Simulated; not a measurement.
# Computing U for Eu in EuAsPt, part 2 of 2

Aim: a Hubbard U for Eu in EuAsPt from linear response.

functionals named at each step; plane waves, U on orthogonalised atomic orbitals unless named otherwise, collinear spin, no spin–orbit coupling.

So far. Step 4 (PBE, one cell): U on Eu is 7.09 eV. All images of the site are shifted together here, so the value is not converged.

**5. PBE, q-mesh 2×2×2**

Level of this step: PBE with U on Eu f by linear response, ortho-atomic projectors.

A mesh of wavevectors stands for a supercell in which the shifted site is farther from its images.

input.yaml reads:

```yaml
crystal:
  lattice:
    - [-2.115813156, 2.115813156, 7.473205003]
    - [2.115813156, -2.115813156, 7.473205003]
    - [2.115813156, 2.115813156, -7.473205003]
  atoms:
    - { symbol: Eu, position: [0.74953758, 0.74953758, 0.0], spin: 7.6 }
    - { symbol: Eu, position: [0.49953758, 0.99953758, 0.5], spin: -7.6 }
    - { symbol: As, position: [0.33150603, 0.33150603, 0.0] }
    - { symbol: As, position: [0.08150603, 0.58150603, 0.5] }
    - { symbol: Pt, position: [0.91603045, 0.41603045, 0.5] }
    - { symbol: Pt, position: [0.16603045, 0.16603045, 0.0] }
magnetization:
  spin_polarized: true
kpoints:
  mp_grid: { grid: [10, 10, 10] }
hamiltonian:
  xc: pbe
  hubbard:
    sites: [{ species: Eu, l: f, u_eff: linear-response }]
    projectors: ortho-atomic
    lr: { qmesh: [2, 2, 2] }
scf:
  occupations: { method: fermi_dirac, width: 0.1 }
output:
  eigenvalues: true
```

Command:

```bash
dft run input.yaml --threads 8 --pin off --max-ram 14336MiB --backend cpu --events-out ev --progress --plain --runs-dir out
```

Numbers of over 12 decimals in the logs are rounded to 6 here.

The program printed:

```text
[...]
LR-U cycle 1: input U_eff = [0.000, 0.000] eV
Crystal: 6 atoms, lattice volume = 133.820 Å³
Basis set: ecut = 420 eV, 2585 PW (Γ), FFT grids on a1+a3, a2+a3, a3
Bands: 70, of which v1, the nominal top of the filled ones, is band 50 counted from 1 (49 counted from 0)
Symmetry: 4 space group operations
[...]
k-points: 171 of 1000 (time reversal used)
[...]
Starting moments: Σ|m| = 15.2 μB on 2 of 6 sites
[...]
SCF iter  11: F=—  HF=-52298.008309 eV  |F-HF|=—  |Δ(HF+E_count)|=   1.85e-2  Δρ=1.42e-3 (↑1.42e-3 ↓7.24e-4)  dr2=2.79e-3  dr2_m=9.67e-4  M=0.016 μB ∫|m|=13.697 μB  β_m=0.30  ethr=6.63e-6  ⟨swp⟩=3.0  Hψ=45341  notcnv=0  defer=5
[...]
spin-set hold released at iteration 11 (site moments contracting): the magnetisation degrees of freedom join the quasi-Newton model from the next iteration; the mixer history was flushed
SCF iter  12: F=—  HF=-52298.017325 eV  |F-HF|=—  |Δ(HF+E_count)|=   9.02e-3  Δρ=3.37e-3 (↑3.37e-3 ↓2.35e-3)  dr2=2.87e-2  dr2_m=5.22e-3  M=-0.068 μB ∫|m|=13.680 μB  β_m=0.32  ethr=2.79e-6  ⟨swp⟩=3.0  Hψ=46272  notcnv=0  defer=2
[...]
SCF iter  29: F=-52298.025244 eV  HF=-52298.025244 eV  |F-HF|=1.46e-11  |Δ(HF+E_count)|=  1.46e-11  Δρ=4.00e-8 (↑5.87e-9 ↓4.00e-8)  dr2=2.61e-12  dr2_m=5.27e-13  M=0.000 μB ∫|m|=13.689 μB  ethr=2.29e-12 (applied; sched 1.00e-12)  ⟨swp⟩=2.0  Hψ=41504  notcnv=0
SCF 1 converged in 29 iterations: F = -52298.025244 eV  dr2 = 2.61e-12
[...]
Projection onto the magnetic group — largest deviation of an averaged readout from the mean over its partners: max |U − Ū| = 8.9e-16 eV
  q = [0.0000, 0.0000, 0.0000], weight 0.1250: sites [0] shifted on 171 pairs of k-points with 70 bands, 10 passes, the loops' stops and last bands leave some 5.5e-5 eV⁻¹ in χ
[...]
q = [0.0000, -0.5000, 0.0000], weight 0.5000: sites [0, 1] shifted on 282 pairs of k-points with 70 bands, 18 passes, the loops' stops and last bands leave some 4.4e-5 eV⁻¹ in χ
[...]
SCF 2 converged in 17 iterations: F = -52296.857988 eV  dr2 = 9.57e-9
SCF converged after 17 iterations
[...]
Magnetization: -0.0000 μB (50.0000 up, 50.0000 down)
Absolute magnetization: 14.2374 μB (∫|ρ↑−ρ↓|, with the PAW one-centre terms)
[...]
Per-site moments (μB) at R_I (Å): [(6.920410, 1.333740), (-6.920409, 1.333740), (-0.00753614, 1.016516), (0.00753634, 1.016516), (0.00922099, 1.016516), (-0.00922068, 1.016516)]
Free energy (F): -52296.857988 eV
[...]
Internal energy: -52296.780160 eV  (E = F + TS)
E sigma→0 (E₀):  -52296.819074 eV
Entropy (-TS):   -0.077828 eV (-12.971 meV/atom)
Fermi energy:    14.179553 eV
[...]
--- Band table (eV; the first three rows and the last of 342) ---
  k-point 0 ↑: bands = [... 46 lower, 13.4180, 13.6361, 14.6133, 14.6924, 14.8237, 15.1295, 16.0980, 16.4570, ... 16 higher]
  k-point 1 ↑: bands = [... 46 lower, 13.1856, 13.4987, 14.0134, 14.1656, 14.9883, 15.9256, 16.4149, 16.8255, ... 16 higher]
  k-point 2 ↑: bands = [... 46 lower, 12.7934, 12.9455, 13.4227, 13.8760, 14.8569, 16.6269, 16.6779, 17.1694, ... 16 higher]
  k-point 170 ↓: bands = [... 46 lower, 12.7684, 13.2187, 13.3321, 14.8500, 14.9200, 15.8044, 16.1735, 17.2687, ... 16 higher]
Occupation matrices written to <dir>
```

Run time: 41 min. Hardware: 8 threads of Arm Neoverse N1, shared host; peak memory 8.7 GiB; 4.9 h of CPU time.

The response of each shell:

| site | electrons | χ₀ (1/eV) | χ (1/eV) | U (eV) |
| --- | --- | --- | --- | --- |
| Eu1 | 6.714 | -1.708 | -0.1274 | 7.25 |
| Eu2 | 6.714 | -1.708 | -0.1274 | 7.25 |

For Eu1 the on-site elements alone give 1/χ₀ − 1/χ = 7.27 eV, the inverses of the full matrices 7.23 eV, and the program reports 7.25 eV, after an interpolation towards a dense mesh that it makes on unshifted meshes and on single cells of several shells. The state, moments and gap printed next belong to the closing SCF at this U.

Numbers from this step:

```yaml
magnetization: 0 μB
final_state: antiferromagnetic
largest_moment: 6.92 μB
```

U on Eu is 7.25 eV here against 7.09 eV (+2 %) in the run that differs in the way the response is sampled and in its k-mesh (PBE, one cell), at 3.9 times its CPU time.

**6. PBE, one cell**

This input is changed on purpose, to see how the response run answers a poor choice.

input.yaml: that of step 5 with these lines changed.

```diff
@@ -15,3 +15,3 @@
 kpoints:
-  mp_grid: { grid: [10, 10, 10] }
+  mp_grid: { grid: [13, 13, 13] }
 hamiltonian:
@@ -21,5 +21,6 @@
     projectors: ortho-atomic
-    lr: { qmesh: [2, 2, 2] }
+    lr: { d_alpha: 2.0 }
 scf:
   occupations: { method: fermi_dirac, width: 0.1 }
+  max_iter: 100
 output:
```

The program printed:

```text
basis.fft_grid_basis auto: the FFT boxes are laid along the combinations [[1, 0, 1], [0, 1, 1], [0, 0, 1]] of the cell's own vectors, 4.232, 4.232 and 8.050 Å long. The dense box has 30×30×54 points. Along the cell's own vectors, as sized, it would have 54×54×54, 3.24 times as many. Of the 4 symmetry operations that the crystal satisfies within crystal.symmetry.tolerance (time reversal apart; of a slab, those that ke [...]
[...]
E_xc         = -1047.349199
  E_vxc        = -1184.084375  (∫ρ·V_xc dr)
  E_paw        = -35339.055776  (= ΣΔE_a)
  E_vpaw       = -537.363825  (= ΣTr[D̂ρ^β])
  E_aug_tail   = 0.000388  (compensation charges beyond the density's cutoff)
  E_ewald      = -11979.807767
  E_smearing   = -0.326756  (= −TS)
  E_closure    = 12.886212  (closes the sum)
  Σ components = -52284.863386   (vs F -52284.863386, Δ=0.00e0)
  E_U(N_0), held occupations = 0.000000000 eV
End of that report.
Error: SIGTERM received: cancelled by the caller after 13 completed SCF iterations
[key lines of the parts left out:]
Magnetization: -0.2425 μB (49.8788 up, 50.1212 down)
Free energy (F): -52284.863386 eV
Fermi energy:    14.600696 eV
```

It took 25 min on 8 threads; peak memory 5.6 GiB.

The run was stopped unfinished when the time set aside for it ran out, so what it printed is not taken as a result. The fault in the input: a perturbation far outside the linear range.

**7. Side by side**

| run | k-mesh | state of the response | U(Eu) (eV) | largest moment at that U (μB) | CPU time |
| --- | --- | --- | --- | --- | --- |
| PBE | 11×11×11 | - | 0 | 6.66 | 25 min |
| PBE, one cell | 9×9×9 | chosen order | 7.09 | 6.92 | 75 min |
| PBE, q-mesh 2×2×2 | 10×10×10 | chosen order | 7.25 | 6.92 | 4.9 h |

**8. Summary of results**

- U(Eu), one-shot value on the finest mesh: 7.25 eV
- range of U(Eu) over these recipes: 7.09 to 7.25 eV

In words: Linear response puts U for Eu in EuAsPt at 7.3 eV (PBE, q-mesh 2×2×2), and the recipes tried spread from 7.1 to 7.3 eV. The cheapest one-shot value (PBE, one cell) is 7.09 eV and that on the finest mesh (PBE, q-mesh 2×2×2) 7.25 eV, -2 % apart, at 3.9 times the CPU time. The magnetic states on which the responses were measured: chosen order; 2 starts finished among the 2 run to choose the order.

[Logs and program files are shortened in this print: banners, set-up blocks, solver, clock and traceback lines can be left out without a mark of their own.]

[Logs are printed without paths, hosts, clocks, repeated set-up lines and the standing remarks that a program may print on its own settings, such as how far it seeks lower states.]

[Hosts, paths, dates, database ids (printed as entryN), source tags and the programs' standing remarks are cut or masked in the printed files.]

[Where a cell is said to come from a database of computed structures, the database is the Materials Project.]
